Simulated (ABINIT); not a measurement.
## A GW chain in ABINIT: PbO (P4/nmm)

How does a plane-wave GW calculation on PbO (P4/nmm) run from the first input to the gap?

Program: ABINIT 10.8.3. Level of theory: PBE and many-body steps on it, plane waves. Results are calculated unless marked as measured.

Report form: the programs' logs are mostly left out.

The database entry behind the starting cell differs from later determinations by our own check (c about 1 % long), so it need not match the best structure at ambient conditions.

## Step 1: Starting point

Symmetry: P4/nmm, No. 129, tetragonal system. Conventional cell: a = 3.960 Å, b = 3.960 Å, c = 5.070 Å, α = 90.00°, β = 90.00°, γ = 90.00°. Nearest to Pb lie 4 O at 2.32 Å. O has 4 Pb at 2.32 Å nearest. Farther neighbours and most contacts between anions are not listed.

As a file:

```cif
data_structure
_symmetry_space_group_name_H-M 'P4/nmm:1'
_symmetry_Int_Tables_number 129
_cell_length_a 3.9600
_cell_length_b 3.9600
_cell_length_c 5.0700
_cell_angle_alpha 90.000
_cell_angle_beta 90.000
_cell_angle_gamma 90.000
_cell_volume 79.51
loop_
_atom_site_label
_atom_site_type_symbol
_atom_site_symmetry_multiplicity
_atom_site_Wyckoff_symbol
_atom_site_fract_x
_atom_site_fract_y
_atom_site_fract_z
_atom_site_occupancy
Pb1 Pb 2 c 0.00000 0.50000 0.23899 1
O1 O 2 a 0.00000 0.00000 0.00000 1
```

 The runs that relaxed it are not among those shown.

## Step 2: Ground state

This step: ABINIT 10.8.3; DFT, PBE with spin-orbit coupling, plane waves, norm-conserving pseudopotentials.

The ground-state density comes first.

Contents of run.abi:

```
acell 3*1.0 Angstrom
rprim 
  3.960000000000 0.000000000000 0.000000000000
  0.000000000000 3.960000000000 0.000000000000
  0.000000000000 0.000000000000 5.070000000000
ntypat 2
znucl 82 8
natom 4
typat 1 1 2 2
xred 
  0.000000000000 0.500000000000 0.238990104020
  0.500000000000 0.000000000000 0.761009895980
  0.000000000000 0.000000000000 0.000000000000
  0.500000000000 0.500000000000 0.000000000000
pp_dirpath "pseudos"
pseudos "Pb.upf, O.upf"
ecut 42
nspinor 2
ngkpt 4 4 4
nshiftk 1
shiftk 0 0 0
kptopt 1
chksymbreak 0
nband 68
occopt 1
tolvrs 1e-10
nstep 60
prtwf 0
optforces 0
optstress 0
indata_prefix "in"
outdata_prefix "out"
tmpdata_prefix "tmp"
```

Launch:

```console
$ OMP_NUM_THREADS=1 mpirun -n 4 abinit run.abi > log
```

Run time: 5.8 min. Hardware: 4 MPI ranks of Arm Neoverse V2, shared host; peak memory 0.65 GiB.

This step gave:

```
total energy               : -12329.3688 eV
gap                        : 1.091 eV
k of the valence top       : 0, 0, 0
k of the conduction bottom : 0.5, 0.5, 0
least direct gap           : 2.154 eV
```

The gap is indirect, with the least direct gap 1.06 eV higher.

## Step 3: Bands along the symmetry lines

The cheap functional maps the bands first; the places of the edges decide which points the dearer methods must see.

Contents of run.abi:

```
acell 3*1.0 Angstrom
rprim 
  3.960000000000 0.000000000000 0.000000000000
  0.000000000000 3.960000000000 0.000000000000
  0.000000000000 0.000000000000 5.070000000000
ntypat 2
znucl 82 8
natom 4
typat 1 1 2 2
xred 
  0.000000000000 0.500000000000 0.238990104020
  0.500000000000 0.000000000000 0.761009895980
  0.000000000000 0.000000000000 0.000000000000
  0.500000000000 0.500000000000 0.000000000000
pp_dirpath "pseudos"
pseudos "Pb.upf, O.upf"
ecut 42
nspinor 2
iscf -2
irdden 1
kptopt 0
nkpt 39
kpt 
  0.00000000 0.00000000 0.00000000
  0.00000000 0.12500000 0.00000000
  0.00000000 0.25000000 0.00000000
  0.00000000 0.37500000 0.00000000
  0.00000000 0.50000000 0.00000000
  0.12500000 0.50000000 0.00000000
  0.25000000 0.50000000 0.00000000
  0.37500000 0.50000000 0.00000000
  0.50000000 0.50000000 0.00000000
  0.37500000 0.37500000 0.00000000
  0.25000000 0.25000000 0.00000000
  0.12500000 0.12500000 0.00000000
  0.00000000 0.00000000 0.00000000
  0.00000000 0.00000000 0.12500000
  0.00000000 0.00000000 0.25000000
  0.00000000 0.00000000 0.37500000
  0.00000000 0.00000000 0.50000000
  0.00000000 0.12500000 0.50000000
  0.00000000 0.25000000 0.50000000
  0.00000000 0.37500000 0.50000000
  0.00000000 0.50000000 0.50000000
  0.12500000 0.50000000 0.50000000
  0.25000000 0.50000000 0.50000000
  0.37500000 0.50000000 0.50000000
  0.50000000 0.50000000 0.50000000
  0.37500000 0.37500000 0.50000000
  0.25000000 0.25000000 0.50000000
  0.12500000 0.12500000 0.50000000
  0.00000000 0.00000000 0.50000000
  0.00000000 0.50000000 0.00000000
  0.00000000 0.50000000 0.12500000
  0.00000000 0.50000000 0.25000000
  0.00000000 0.50000000 0.37500000
  0.00000000 0.50000000 0.50000000
  0.50000000 0.50000000 0.00000000
  0.50000000 0.50000000 0.12500000
  0.50000000 0.50000000 0.25000000
  0.50000000 0.50000000 0.37500000
  0.50000000 0.50000000 0.50000000
istwfk *1
nband 72
nbdbuf 6
tolwfr 1e-08
nstep 40
prtwf 0
prtvol 0
indata_prefix "in"
outdata_prefix "out"
tmpdata_prefix "tmp"
```

Run time: 3.5 min. Hardware: 4 MPI ranks; peak memory 0.93 GiB; 14 min of CPU time.

Numbers from this step:

```yaml
gap: 1.091 eV
k_of_the_valence_top: 0, 0, 0
k_of_the_conduction_bottom: 0.5, 0.5, 0
least_direct_gap: 2.154 eV
```

The gap is 1.091 eV, as in the run before at this level.

The electronic bands at the labelled points (eV, zero at the top of the highest filled band):

| point | band 53 | band 54 | band 55 | band 56 | band 57 | band 58 | band 59 | band 60 |
| --- | --- | --- | --- | --- | --- | --- | --- | --- |
| Γ | -1.58 | -1.58 | 0.00 | 0.00 | 2.24 | 2.24 | 4.35 | 4.35 |
| halfway | -1.99 | -1.99 | -0.28 | -0.28 | 3.16 | 3.16 | 3.54 | 3.54 |
| X | -1.75 | -1.75 | -1.75 | -1.75 | 3.22 | 3.22 | 3.22 | 3.22 |
| halfway | -1.57 | -1.57 | -1.42 | -1.42 | 2.36 | 2.36 | 2.40 | 2.40 |
| M | -1.06 | -1.06 | -1.06 | -1.06 | 1.09 | 1.09 | 1.09 | 1.09 |
| halfway | -1.29 | -1.29 | -0.58 | -0.58 | 2.87 | 2.87 | 3.21 | 3.21 |
| Γ | -1.58 | -1.58 | 0.00 | 0.00 | 2.24 | 2.24 | 4.35 | 4.35 |
| halfway | -1.59 | -1.59 | -0.45 | -0.45 | 1.96 | 1.96 | 3.87 | 3.87 |
| Z | -1.60 | -1.60 | -1.12 | -1.12 | 1.89 | 1.89 | 3.57 | 3.57 |
| halfway | -1.21 | -1.21 | -1.09 | -1.09 | 2.07 | 2.07 | 3.13 | 3.13 |
| R | -1.10 | -1.10 | -1.10 | -1.10 | 2.91 | 2.91 | 2.91 | 2.91 |
| halfway | -1.62 | -1.62 | -1.46 | -1.46 | 3.16 | 3.16 | 3.21 | 3.21 |
| A | -1.06 | -1.06 | -1.06 | -1.06 | 3.17 | 3.17 | 3.17 | 3.17 |
| halfway | -1.31 | -1.31 | -1.18 | -1.18 | 2.23 | 2.23 | 3.53 | 3.53 |
| Z | -1.60 | -1.60 | -1.12 | -1.12 | 1.89 | 1.89 | 3.57 | 3.57 |
| jump to X | -1.75 | -1.75 | -1.75 | -1.75 | 3.22 | 3.22 | 3.22 | 3.22 |
| halfway | -1.39 | -1.39 | -1.39 | -1.39 | 3.06 | 3.06 | 3.06 | 3.06 |
| R | -1.10 | -1.10 | -1.10 | -1.10 | 2.91 | 2.91 | 2.91 | 2.91 |
| jump to M | -1.06 | -1.06 | -1.06 | -1.06 | 1.09 | 1.09 | 1.09 | 1.09 |
| halfway | -1.06 | -1.06 | -1.06 | -1.06 | 1.87 | 1.87 | 1.87 | 1.87 |
| A | -1.06 | -1.06 | -1.06 | -1.06 | 3.17 | 3.17 | 3.17 | 3.17 |

## Step 4: Empty states on the mesh, 2×2×2 mesh, 144 bands

The sums over transitions need many empty states on a uniform mesh; this step solves for them.

Contents of run.abi:

```
acell 3*1.0 Angstrom
rprim 
  3.960000000000 0.000000000000 0.000000000000
  0.000000000000 3.960000000000 0.000000000000
  0.000000000000 0.000000000000 5.070000000000
ntypat 2
znucl 82 8
natom 4
typat 1 1 2 2
xred 
  0.000000000000 0.500000000000 0.238990104020
  0.500000000000 0.000000000000 0.761009895980
  0.000000000000 0.000000000000 0.000000000000
  0.500000000000 0.500000000000 0.000000000000
pp_dirpath "pseudos"
pseudos "Pb.upf, O.upf"
ecut 42
nspinor 2
ngkpt 2 2 2
nshiftk 1
shiftk 0 0 0
kptopt 1
chksymbreak 0
iscf -2
irdden 1
istwfk *1
nband 144
nbdbuf 12
tolwfr 1e-09
nstep 60
prtvol 0
indata_prefix "in"
outdata_prefix "out"
tmpdata_prefix "tmp"
```

Wall time 2.3 min (4 MPI ranks); peak memory 0.55 GiB.

This step gave:

| Quantity | Value |
| --- | --- |
| gap | 1.091 eV |
| k of the valence top | 0, 0, 0 |
| k of the conduction bottom | 0.5, 0.5, 0 |
| least direct gap | 2.154 eV |
| k points computed | 6 |
| lowest point of the top converged band, above the valence top | 28.25 eV |

On this mesh the gap is 1.091 eV.

## Step 5: Screening, 2×2×2 mesh, 132 bands, screening to 98 eV

The RPA dielectric matrix is built and inverted for each q.

This step: RPA screening on PBE with spin-orbit coupling, plane waves, norm-conserving pseudopotentials.

run.abi, as its differences from that of step 4:

```diff
@@ -23,10 +23,11 @@
 chksymbreak 0
-iscf -2
-irdden 1
 istwfk *1
-nband 144
-nbdbuf 12
-tolwfr 1e-09
-nstep 60
-prtvol 0
+occopt 1
+irdwfk 1
+optdriver 3
+nband 132
+ecuteps 3.6
+inclvkb 0
+awtr 1
+symchi 1
 indata_prefix "in"
```

Elapsed: 50 s, on 4 MPI ranks; peak memory 2.6 GiB; 3.3 min of CPU time.

Numbers from this step:

| Quantity | Value |
| --- | --- |
| ε∞ with local fields, on this mesh, along the program's q direction | 9.289 |
| the same without local fields | 10.26 |
| plasma frequency | 31.16 eV |
| plane waves in the screening matrix | 165 |

Local fields lower ε∞ by 9 %. On a Γ-centred mesh this coarse the value itself is usually too large, while a short band sum pulls it down.

## Step 6: Self-energy, 2×2×2 mesh, 132 bands, screening to 98 eV

The self-energy is evaluated for the states that the input lists, and the levels follow from it, in one-shot runs by the linearised quasiparticle equation.

This step: G0W0 on PBE with spin-orbit coupling, plane waves, norm-conserving pseudopotentials.

run.abi, as its differences from that of step 5:

```diff
@@ -26,8 +26,17 @@
 irdwfk 1
-optdriver 3
+optdriver 4
 nband 132
+gwcalctyp 0
+ecutsigx 42
+symsigma 0
+nkptgw 2
+kptgw 
+  0.0000000000 0.0000000000 0.0000000000
+  0.5000000000 0.5000000000 0.0000000000
+bdgw 
+  53 60
+  53 60
 ecuteps 3.6
-inclvkb 0
-awtr 1
-symchi 1
+irdscr 1
+ppmodel 1
 indata_prefix "in"
```

Wall time 24 s (4 MPI ranks); peak memory 2.4 GiB.

This step gave:

```yaml
g0w0_gap_on_the_points_computed: 0.9350 eV
starting_gap_on_the_mesh: 1.091 eV
k_of_the_valence_top: 0, 0, 0
k_of_the_conduction_bottom: 0.5, 0.5, 0
z_at_the_valence_top: 0.786
z_at_the_conduction_bottom: 0.831
least_direct_g0w0_gap_on_the_computed_points: 1.976 eV
```

The gap on the mesh goes from 1.09 eV to 0.93 eV, a correction of −0.16 eV.

Limits: finite bands, cutoff and mesh; screening head approximate; coarse k mesh. v1 is the top filled band, c1 the lowest empty one. Levels before and after the correction, in eV, zero at the valence-band top of each column:

```csv
,conduction bottom,valence top
Kohn-Sham,1.09,0.00
G0W0,0.94,0.00
```

```
                       level  energy (eV)
Kohn-Sham               Γ v3       -1.584
Kohn-Sham            Γ v2-v1        0.000
Kohn-Sham            Γ c1-c2        2.236
Kohn-Sham               Γ c3        4.355
Kohn-Sham  (0.5 0.5 0) v3-v1       -1.063
Kohn-Sham  (0.5 0.5 0) c1-c3        1.091
     G0W0               Γ v3       -1.676
     G0W0            Γ v2-v1        0.000
     G0W0            Γ c1-c2        2.510
     G0W0               Γ c3        4.931
     G0W0  (0.5 0.5 0) v3-v1       -1.041
     G0W0  (0.5 0.5 0) c1-c3        0.935
```

## Step 7: Where the time went

Times are wall times on 4 MPI ranks of Arm Neoverse V2, shared host, good to a factor of about two.

| step | time | share | memory (GiB) |
| --- | --- | --- | --- |
| ground state | 5.8 min | 45 % | 0.65 |
| bands along the symmetry lines | 3.5 min | 27 % | 0.93 |
| empty states on the mesh | 2.3 min | 18 % | 0.55 |
| screening | 50 s | 6 % | 2.6 |
| self-energy | 24 s | 3 % | 2.4 |

## Step 8: Summary of results

```yaml
pbe_gap: 1.09 eV, indirect
g0w0_gap_on_the_mesh: 0.93 eV
gw_settings: 2×2×2 mesh, 132 bands, screening to 98 eV, Godby-Needs plasmon pole
known_limits: not at the basis limit; screening head approximate; coarse k mesh
```

What this shows: G0W0 moves the gap on the mesh from 1.09 eV to 0.93 eV (−0.16 eV), with Z of 0.79 and 0.83 at the edges. Local fields lower the RPA ε∞ on this mesh from 10.26 to 9.29; a Γ-centred mesh this coarse tends to raise both, most where the direct gap is narrow, while a short band sum lowers them. Only 2 of the mesh's irreducible points were corrected, so a valley elsewhere could overtake. The dearest step here is «ground state». Bands and cutoff are finite, so the gap is not at the basis limit. The miss can reach some tenths of an eV and take either sign; the mesh is an error of its own. In the G0W0 run levels were corrected at 2 k points alone, so a gap called «on the mesh» is the least over those, and an edge elsewhere would be missed. The 2×2×2 mesh is coarse for this cell, which bears on the long-range parts of exchange and screening. The long-wavelength limit of the screening leaves out the non-local commutator, which shifts ε∞.

[Paths, hosts, dates, memory and timing lines, banners, echoed tables and standing remarks are left out of the program output.]

[Logs are printed without paths, hosts, clocks, repeated set-up lines and the standing remarks that a program may print on its own settings, such as how far it seeks lower states.]

[Runs of the session that timed out or met a known fault of the program may be left out.]

[Hosts, paths, dates, database ids (printed as entryN), source tags and the programs' standing remarks are cut or masked in the printed files.]

[G0W0 gaps are taken among the corrected bands and points alone; a level outside them can change the order at an edge.]

[Where the unnamed code stands beside ABINIT at settings called matched, ABINIT's density can come from a denser mesh and the files from another edition; pairs whose starting gaps differed by over 0.03 eV were left out, so agreement reads better than it is.]
